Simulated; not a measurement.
# What Li2HN (R3m) distorts into, part 2 of 4

Aim: this structure of Li2HN (R3m) is to be tested for unstable modes, and one is followed downhill.

DFT LDA, scalar-relativistic, plane waves, PAW; PAW set soft_1.

So far, highest frequency on the path or at a solved wavevector (cm⁻¹): step 2 (the dispersion) 3461. Also lowest frequency on the path (cm⁻¹): step 2 -504.

## Step 4: The mode frozen in, largest atomic shift 0.22 Å

The atoms are moved along the unstable eigenvector, the largest shift by 0.22 Å, with the cell fixed.

Contents of input.yaml:

```yaml
crystal:
  lattice:
    - [-1.7489187373, 3.0292161113, 0.0]
    - [1.7489187373, 1.0097387038, 2.928737337]
    - [6.9956749493, 2.0194774076, -2.928737337]
  atoms:
    - { symbol: Li, position: [0.9093367248, 0.6618866768, 0.8108895209] }
    - { symbol: Li, position: [0.5675508336, 0.9952200102, 0.1442228542] }
    - { symbol: Li, position: [0.2394467473, 0.3285533435, 0.4775561876] }
    - { symbol: Li, position: [0.7511855928, 0.7396680684, 0.5029519805] }
    - { symbol: Li, position: [0.4104718647, 0.0730014017, 0.8362853138] }
    - { symbol: Li, position: [0.0927705026, 0.4063347351, 0.1696186471] }
    - { symbol: H, position: [0.906962728, 0.2109888757, 0.9397174641] }
    - { symbol: H, position: [0.697263125, 0.544322209, 0.2730507974] }
    - { symbol: H, position: [0.3053504214, 0.8776555423, 0.6063841308] }
    - { symbol: "N", position: [0.6713657498, 0.2711207125, 0.3511083679] }
    - { symbol: "N", position: [0.3432077286, 0.6044540458, 0.6844417012] }
    - { symbol: "N", position: [0.0120889214, 0.9377873791, 0.0177750345] }
kpoints:
  mp_grid: { grid: [6, 6, 6] }
hamiltonian:
  xc: lda
  pseudopotentials: { kind: paw, paw: { folder: soft_1 }, xc_functional: pbe }
scf:
  occupations: { method: gaussian, width: 0.02 }
output:
  forces: true
  stress: true
  eigenvalues: true
```

Launch:

```
dft run input.yaml --threads 4 --pin off --max-ram 10240MiB --backend cpu --events-out ev --progress --plain --runs-dir out
```

Numbers of over 12 decimals in the logs are rounded to 6 here.

The program printed:

```text
[...]
Crystal: 12 atoms, lattice volume = 93.096 Å³
Basis set: ecut = 420 eV, 1817 PW (Γ)
Bands: 30, of which v1, the nominal top of the filled ones, is band 18 counted from 1 (17 counted from 0)
Symmetry: 1 space group operations
[...]
k-points: 112 of 216 (time reversal used)
[...]
k-point 0: bands = [... 14 lower, 1.8114, 1.8800, 3.0344, 3.0681, 5.9251, 6.5542, 6.5925, 10.1483, ... 4 higher]
  k-point 1: bands = [... 14 lower, 1.8799, 2.0559, 2.9706, 2.9751, 6.0586, 6.2304, 6.8633, 10.1560, ... 4 higher]
  k-point 2: bands = [... 14 lower, 2.1315, 2.3032, 2.7318, 2.8113, 5.9724, 6.3843, 6.9333, 10.1864, ... 4 higher]
  k-point 111: bands = [... 14 lower, 1.3683, 1.4383, 1.4929, 1.5637, 5.8434, 7.0746, 7.1819, 10.4849, ... 4 higher]
[key lines of the parts left out:]
SCF converged after 7 iterations
Free energy (F): -2384.381793 eV
Fermi energy:    4.452278 eV
P = ⅓ Tr σ = -0.9831 GPa (-9.831 kbar)
```

Elapsed: 4.1 s, on 4 threads of Intel Xeon Platinum 8375C at 2.90GHz (Ice Lake), shared host; peak memory 0.71 GiB; 16 s of CPU time.

Numbers from this step:

```yaml
pressure: -0.9831 GPa
gap_on_the_k_mesh: 2.768 eV
energy_from_the_undistorted_cell: -1.486 meV/atom
```

The energy, extrapolated to zero smearing, is -1.49 meV/atom against the undistorted cell.

The run ends at a pressure of -0.98 GPa, with forces up to 0.92 eV/Å.

## Step 5: Energy along the mode, all amplitudes (two of the runs are shown above)

An imaginary frequency means negative curvature, so the energy should fall and then rise again as anharmonic terms take over.

Numbers from this step:

```yaml
depth_at_the_lowest_point_sampled: 1.486 meV/atom
largest_atomic_shift_at_that_point: 0.22 Å
```

Energy from the parent against largest atomic shift:

```
largest atomic shift (Å)  energy from the parent (meV/atom)
                   0.000                                  0
                   0.040                             -0.125
                   0.080                             -0.469
                   0.140                              -1.16
                   0.220                              -1.49
                   0.320                               1.72
                   0.450                               17.8
```

Displacement at unit largest shift by atom:

```
atom   x (Å)   y (Å)  z (Å)   size
 Li1  -0.031   0.054  0.000  0.062
 Li2   0.036  -0.063  0.000  0.073
 Li3  -0.005   0.009  0.000  0.010
 Li4   0.002  -0.004  0.000  0.004
 Li5   0.061  -0.106  0.000  0.122
 Li6  -0.063   0.110  0.000  0.127
  H7   0.500  -0.866  0.000  1.000
  H8  -0.483   0.836  0.000  0.965
  H9  -0.017   0.030  0.000  0.034
 N10   0.033  -0.058  0.000  0.067
 N11  -0.008   0.014  0.000  0.016
 N12  -0.025   0.044  0.000  0.051
```

The lowest of the steps tried is at 0.22 Å, 1.49 meV/atom below the parent; the bottom of the well need not coincide with a step.

## Step 6: Relaxation from the frozen mode

Starting from the lowest point found, all atoms and the cell are let go, so that strain and other modes of the same symmetry can join in.

Changes to input.yaml since step 4:

```diff
@@ -24,3 +24,3 @@
 scf:
-  occupations: { method: gaussian, width: 0.02 }
+  occupations: { method: fixed }
 output:
@@ -29 +29,6 @@
   eigenvalues: true
+relax:
+  adjacent_minimum: "off"
+  f_tol: 0.002
+  max_steps: 120
+  cell: { stress_tol: 0.03 }
```

The program printed:

```text
[...]
Crystal: 12 atoms, lattice volume = 93.096 Å³
Basis set: ecut = 420 eV, 1817 PW (Γ)
Bands: 30, of which v1, the nominal top of the filled ones, is band 18 counted from 1 (17 counted from 0)
Symmetry: 1 space group operations
[...]
k-points: 112 of 216 (time reversal used)
[...]
SCF iter   1: F=—  HF=-2385.923726 eV  |F-HF|=—  |Δ(HF+E_count)|=         —  Δρ=7.11e-2  dr2=5.95e0  ethr=3.10e-3  ⟨swp⟩=4.5  Hψ=11927  notcnv=0  defer=921
[...]
SCF iter   9: F=-2384.381793 eV  HF=-2384.381793 eV  |F-HF|=8.35e-9  |Δ(HF+E_count)|=   3.21e-8  Δρ=3.81e-6  dr2=1.31e-8  ethr=2.78e-10  ⟨swp⟩=10.6  Hψ=18835  notcnv=0
SCF 1 converged in 9 iterations: F = -2384.381793 eV  dr2 = 1.31e-8
[...]
relax step   1: F+E_penalty+E_count = -2384.38179286 eV  Δ(F+E_penalty+E_count) = +0.000e0 eV  max|allowed force component| = 9.135e-1 eV/Å  Δτ_max = 0.0000 Å  P = -0.983 GPa  Ω = 93.096 Å³  (9 SCF iters, dr2 threshold 1.00e-7 eV, accepted)
Crystal: 12 atoms, lattice volume = 92.951 Å³
[...]
iter 1 solved again at ethr=1.96e-5 eV; its pass at ethr=3.10e-3 eV (dr2=7.06e-3 eV) is discarded
[...]
SCF iter   6: F=-2384.418298 eV  HF=-2384.418298 eV  |F-HF|=4.10e-10  |Δ(HF+E_count)|=   6.78e-7  Δρ=1.25e-5  dr2=9.91e-8  ethr=3.33e-9  ⟨swp⟩=4.0  Hψ=13737  notcnv=0
SCF 2 converged in 6 iterations: F = -2384.418298 eV  dr2 = 9.91e-8
[...]
relax step   2: F+E_penalty+E_count = -2384.41829764 eV  Δ(F+E_penalty+E_count) = -3.650e-2 eV  max|allowed force component| = 3.914e-1 eV/Å  Δτ_max = 0.0375 Å  P = -0.434 GPa  Ω = 92.951 Å³  energy of the carried Pulay correction = +2.759e-4 eV  (6 SCF iters, dr2 threshold 1.20e-6 eV, accepted)
Crystal: 12 atoms, lattice volume = 92.467 Å³
Basis set: ecut = 420 eV, 1811 PW (Γ)
[...]
SCF iter   6: F=-2384.491454 eV  HF=-2384.491455 eV  |F-HF|=7.03e-7  |Δ(HF+E_count)|=   3.96e-7  Δρ=3.32e-5  dr2=9.54e-7  ethr=3.33e-9  ⟨swp⟩=9.6  Hψ=18327  notcnv=0
SCF 3 converged in 6 iterations: F = -2384.491454 eV  dr2 = 9.54e-7
relax step   3: F+E_penalty+E_count = -2384.49145444 eV  Δ(F+E_penalty+E_count) = -7.316e-2 eV  max|allowed force component| = 3.217e-1 eV/Å  Δτ_max = 0.1253 Å  P = +0.126 GPa  Ω = 92.467 Å³  energy of the carried Pulay correction = +1.199e-3 eV  (6 SCF iters, dr2 threshold 1.20e-6 eV, accepted)
[... from here on, the SCF cycles and remarks between the steps are left out ...]
relax step   4: F+E_penalty+E_count = -2384.61446748 eV  Δ(F+E_penalty+E_count) = -1.230e-1 eV  max|allowed force component| = 8.176e-1 eV/Å  Δτ_max = 0.1953 Å  P = -0.715 GPa  Ω = 91.717 Å³  energy of the carried Pulay correction = +2.639e-3 eV  (7 SCF iters, dr2 threshold 1.20e-6 eV, accepted)
relax step   5: F+E_penalty+E_count = -2384.76992506 eV  Δ(F+E_penalty+E_count) = -1.555e-1 eV  max|allowed force component| = 4.536e-1 eV/Å  Δτ_max = 0.2000 Å  P = -0.658 GPa  Ω = 90.578 Å³  energy of the carried Pulay correction = +4.848e-3 eV  (7 SCF iters, dr2 threshold 1.20e-6 eV, accepted)
relax step   6: F+E_penalty+E_count = -2384.87964106 eV  Δ(F+E_penalty+E_count) = -1.097e-1 eV  max|allowed force component| = 1.847e-1 eV/Å  Δτ_max = 0.2000 Å  P = -0.190 GPa  Ω = 89.356 Å³  energy of the carried Pulay correction = +7.249e-3 eV  (7 SCF iters, dr2 threshold 1.20e-6 eV, accepted)
relax step   7: F+E_penalty+E_count = -2384.94193261 eV  Δ(F+E_penalty+E_count) = -6.229e-2 eV  max|allowed force component| = 2.174e-1 eV/Å  Δτ_max = 0.2000 Å  P = +0.278 GPa  Ω = 88.228 Å³  energy of the carried Pulay correction = +9.494e-3 eV  (7 SCF iters, dr2 threshold 1.20e-6 eV, accepted)
relax step   8: F+E_penalty+E_count = -2385.03010190 eV  Δ(F+E_penalty+E_count) = -8.817e-2 eV  max|allowed force component| = 2.828e-1 eV/Å  Δτ_max = 0.2000 Å  P = +0.210 GPa  Ω = 87.416 Å³  energy of the carried Pulay correction = +1.113e-2 eV  (7 SCF iters, dr2 threshold 1.20e-6 eV, accepted)
relax step   9: F+E_penalty+E_count = -2385.12554308 eV  Δ(F+E_penalty+E_count) = -9.544e-2 eV  max|allowed force component| = 9.193e-2 eV/Å  Δτ_max = 0.2000 Å  P = -0.095 GPa  Ω = 87.043 Å³  energy of the carried Pulay correction = +1.188e-2 eV  (7 SCF iters, dr2 threshold 1.20e-6 eV, accepted)
relax step  10: F+E_penalty+E_count = -2385.13543136 eV  Δ(F+E_penalty+E_count) = -9.888e-3 eV  max|allowed force component| = 2.128e-2 eV/Å  Δτ_max = 0.0918 Å  P = +0.004 GPa  Ω = 87.430 Å³  energy of the carried Pulay correction = +1.110e-2 eV  (7 SCF iters, dr2 threshold 5.28e-7 eV, accepted)
relax step  11: F+E_penalty+E_count = -2385.13672140 eV  Δ(F+E_penalty+E_count) = -1.290e-3 eV  max|allowed force component| = 5.579e-3 eV/Å  Δτ_max = 0.0521 Å  P = +0.012 GPa  Ω = 87.613 Å³  energy of the carried Pulay correction = +1.073e-2 eV  (7 SCF iters, dr2 threshold 2.90e-8 eV, accepted)
relax step  12: F+E_penalty+E_count = -2385.13647042 eV  Δ(F+E_penalty+E_count) = +2.510e-4 eV  max|allowed force component| = 3.374e-2 eV/Å  Δτ_max = 0.0318 Å  P = -0.006 GPa  Ω = 87.785 Å³  energy of the carried Pulay correction = +1.038e-2 eV  (8 SCF iters, dr2 threshold 1.95e-9 eV, accepted)
relax step  13: F+E_penalty+E_count = -2385.13427066 eV  Δ(F+E_penalty+E_count) = +2.200e-3 eV  max|allowed force component| = 2.846e-1 eV/Å  Δτ_max = 0.0488 Å  P = -0.123 GPa  Ω = 87.949 Å³  energy of the carried Pulay correction = +1.005e-2 eV  (7 SCF iters, dr2 threshold 7.12e-8 eV, rejected (line search))
relax step  14: F+E_penalty+E_count = -2385.13662880 eV  Δ(F+E_penalty+E_count) = -1.584e-4 eV  max|allowed force component| = 6.684e-4 eV/Å  Δτ_max = 0.0085 Å  P = -0.007 GPa  Ω = 87.799 Å³  energy of the carried Pulay correction = +1.035e-2 eV  (9 SCF iters, accepted)
relax step  15: F+E_penalty+E_count = -2385.13663237 eV  Δ(F+E_penalty+E_count) = -3.563e-6 eV  max|allowed force component| = 3.693e-3 eV/Å  Δτ_max = 0.0057 Å  P = +0.006 GPa  Ω = 87.800 Å³  energy of the carried Pulay correction = +1.035e-2 eV  (8 SCF iters, accepted)
relax step  16: F+E_penalty+E_count = -2385.13659980 eV  Δ(F+E_penalty+E_count) = +3.256e-5 eV  max|allowed force component| = 3.027e-3 eV/Å  Δτ_max = 0.0015 Å  P = -0.001 GPa  Ω = 87.816 Å³  energy of the carried Pulay correction = +1.032e-2 eV  (6 SCF iters, dr2 threshold 8.52e-10 eV, accepted)
relax step  17: F+E_penalty+E_count = -2385.13659949 eV  Δ(F+E_penalty+E_count) = +3.108e-7 eV  max|allowed force component| = 5.881e-5 eV/Å  Δτ_max = 0.0003 Å  P = +0.000 GPa  Ω = 87.817 Å³  energy of the carried Pulay correction = +1.032e-2 eV  (5 SCF iters, dr2 threshold 5.73e-10 eV, accepted)
relax step  18: F+E_penalty+E_count = -2385.13139513 eV  Δ(F+E_penalty+E_count) = +5.204e-3 eV  max|allowed force component| = 1.326e-3 eV/Å  Δτ_max = 0.0000 Å  P = -0.088 GPa  Ω = 87.817 Å³  stress off target by 1.99e-1 GPa  SCF on the basis re-selected at this cell (its energy is not comparable with the rows above)  (6 SCF iters)
relax step  19: F+E_penalty+E_count = -2385.13172908 eV  Δ(F+E_penalty+E_count) = -3.340e-4 eV  max|allowed force component| = 1.395e-3 eV/Å  Δτ_max = 0.0025 Å  P = -0.007 GPa  Ω = 87.691 Å³  energy of the carried Pulay correction = +2.242e-4 eV  (4 SCF iters, dr2 threshold 9.90e-8 eV, accepted)
relax step  20: F+E_penalty+E_count = -2385.13176240 eV  Δ(F+E_penalty+E_count) = -3.332e-5 eV  max|allowed force component| = 3.703e-4 eV/Å  Δτ_max = 0.0009 Å  P = +0.002 GPa  Ω = 87.673 Å³  energy of the carried Pulay correction = +2.530e-4 eV  (5 SCF iters, dr2 threshold 2.25e-9 eV, accepted)
[...]
SCF iter   4: F=-2385.131492 eV  HF=-2385.131492 eV  |F-HF|=7.28e-12  |Δ(HF+E_count)|=   1.87e-9  Δρ=1.82e-7  dr2=2.17e-11  ethr=1.00e-12  ⟨swp⟩=10.2  Hψ=21652  notcnv=0
SCF 21 converged in 4 iterations: F = -2385.131492 eV  dr2 = 2.17e-11
relax step  21: F+E_penalty+E_count = -2385.13149169 eV  Δ(F+E_penalty+E_count) = +2.707e-4 eV  max|allowed force component| = 4.901e-4 eV/Å  Δτ_max = 0.0000 Å  P = -0.001 GPa  Ω = 87.673 Å³  stress off target by 5.94e-3 GPa  SCF on the basis re-selected at this cell (its energy is not comparable with the rows above)  (4 SCF iters)
[...]
SCF converged after 4 iterations
Free energy (F): -2385.131492 eV
[...]
Internal energy: -2385.131492 eV  (E = F + TS)
E sigma→0 (E₀):  -2385.131492 eV
Fermi energy:    3.430646 eV
[...]
--- Forces (eV/Å), atoms counted from 1 ---
  atom   1  Li     0.00020091     0.00002508    -0.00006582
  atom   2  Li    -0.00001593    -0.00003573     0.00000095
  atom   3  Li     0.00005323     0.00010120     0.00003878
  atom   4  Li     0.00001851     0.00006797     0.00005124
  atom   5  Li     0.00002008    -0.00000719    -0.00003147
  atom   6  Li    -0.00009897    -0.00011712     0.00018009
  atom   7  H      0.00029174    -0.00028151     0.00009972
  atom   8  H     -0.00024994     0.00025308     0.00038195
  atom   9  H      0.00010446     0.00049001     0.00011827
  atom  10  N     -0.00001827    -0.00019286    -0.00038162
  atom  11  N     -0.00022064    -0.00029914    -0.00028302
  atom  12  N     -0.00008639    -0.00000525    -0.00010658
  max |Σ_I F_I| component: 2.48e-6 eV/Å
--- Stress (GPa, compression-positive) ---
        0.002312       0.003678      -0.001890
        0.003678      -0.003753      -0.002479
       -0.001890      -0.002479      -0.000644
  P = ⅓ Tr σ = -0.0007 GPa (-0.007 kbar)
--- Band table (eV; the first three rows and the last of 112) ---
  k-point 0: bands = [... 14 lower, 2.4276, 2.8151, 3.2853, 3.4306, 6.6952, 6.7196, 6.8240, 11.7234, ... 8 higher]
  k-point 1: bands = [... 14 lower, 2.4370, 2.8262, 3.2440, 3.3190, 6.3426, 6.9300, 7.0908, 11.7345, ... 8 higher]
  k-point 2: bands = [... 14 lower, 2.4546, 2.8500, 3.0106, 3.1885, 6.0883, 7.1732, 7.3449, 11.8261, ... 8 higher]
  k-point 111: bands = [... 14 lower, 1.4174, 1.4979, 1.7054, 1.9314, 5.9150, 7.1363, 7.2873, 11.9684, ... 8 higher]
--- Relaxed structure (19 steps of the walk, 18 accepted, 2 SCFs on fresh bases) ---
  F+E_penalty+E_count = -2385.13149169 eV   max|allowed force component| = 4.901e-4 eV/Å   (the final SCF, on the basis selected at the relaxed cell)
  cell:  # Å, volume = 87.6732 Å³
    - [-1.733537, 2.911593, -0.063549]
    - [1.741332, 0.913590, 2.780564]
    - [7.114855, 2.106833, -2.966272]
  atoms:
    - { symbol: Li, position: [0.923301, 0.579587, 0.828957] }
    - { symbol: Li, position: [0.511837, 0.926200, 0.167684] }
    - { symbol: Li, position: [0.241141, 0.263758, 0.481625] }
    - { symbol: Li, position: [0.744008, 0.760893, 0.487373] }
    - { symbol: Li, position: [0.328627, 0.109394, 0.801307] }
    - { symbol: Li, position: [0.078844, 0.424039, 0.140051] }
    - { symbol: H, position: [0.734177, 0.143587, 0.984495] }
    - { symbol: H, position: [0.865902, 0.552964, 0.308128] }
    - { symbol: H, position: [0.542281, 0.876572, 0.660887] }
    - { symbol: N, position: [0.637418, 0.340213, 0.319122] }
    - { symbol: N, position: [0.302785, 0.674837, 0.649875] }
    - { symbol: N, position: [-0.00331877, 0.998948, -0.015501] }
```

Run time: 99 s. Hardware: 4 threads; peak memory 0.74 GiB; 6.5 min of CPU time.

Relaxation path:

```
step  energy less that of the first step (eV)  largest force component (eV/Å)  pressure (GPa)  volume (Å³)
   1                                   0.0000                          0.9135           -0.98        93.10
   2                                  -0.0365                          0.3914           -0.43        92.95
   3                                  -0.1097                          0.3217            0.13        92.47
   4                                  -0.2327                          0.8176           -0.72        91.72
   5                                  -0.3881                          0.4536           -0.66        90.58
   6                                  -0.4978                          0.1847           -0.19        89.36
   7                                  -0.5601                          0.2174            0.28        88.23
   8                                  -0.6483                          0.2828            0.21        87.42
   9                                  -0.7438                          0.0919           -0.09        87.04
  10                                  -0.7536                          0.0213            0.00        87.43
  11                                  -0.7549                          0.0056            0.01        87.61
  12                                  -0.7547                          0.0337           -0.01        87.79
  13                                  -0.7525                          0.2846           -0.12        87.95
  14                                  -0.7548                          0.0007           -0.01        87.80
  15                                  -0.7548                          0.0037            0.01        87.80
  16                                  -0.7548                          0.0030            0.00        87.82
  17                                  -0.7548                          0.0001            0.00        87.82
 18*                                  -0.7496                          0.0013           -0.09        87.82
  19                                  -0.7499                          0.0014           -0.01        87.69
  20                                  -0.7500                          0.0004            0.00        87.67
 21*                                  -0.7497                          0.0005            0.00        87.67
```

Relaxation steps marked * repeat the geometry before them on a plane-wave basis chosen anew for their cell, so energy and pressure can jump there. Relaxation step 13 was tried and not accepted.

```
     cell as run  before   after  change
           a (Å)   3.498   3.389  -3.1 %
           b (Å)   3.557   3.406  -4.3 %
           c (Å)   7.848   7.991  +1.8 %
           α (°)   78.23   77.12  -1.4 %
           β (°)  102.88  102.82  -0.1 %
           γ (°)   90.00   92.66  +3.0 %
volume (Å³/atom)    7.76    7.31  -5.8 %
```

The atoms that moved most (Å, as changes of fractional coordinates times the final cell):

```
atom      dx      dy      dz  length
  H9  -0.025   0.804  -0.180   0.824
  H7   0.501  -0.470  -0.309   0.753
  H8  -0.028   0.573  -0.091   0.581
 Li5  -0.044  -0.279   0.210   0.352
 Li2   0.143  -0.176  -0.258   0.344
 N11  -0.053  -0.126   0.301   0.331
 N10  -0.048  -0.103   0.289   0.311
 N12  -0.104  -0.059   0.270   0.295
```

This step gave:

| Property | Result |
| --- | --- |
| pressure | -6.95e-4 GPa |
| gap on the k-mesh | 2.353 eV |
| volume per atom | 7.306 Å³ |

The distorted start has space group P1; the relaxation ends in Cm.

(Continued in part 3 of 4.)

[Logs are printed without paths, hosts, clocks, repeated set-up lines and the standing remarks that a program may print on its own settings, such as how far it seeks lower states.]

[Hosts, paths, dates, database ids (printed as entryN), source tags and the programs' standing remarks are cut or masked in the printed files.]
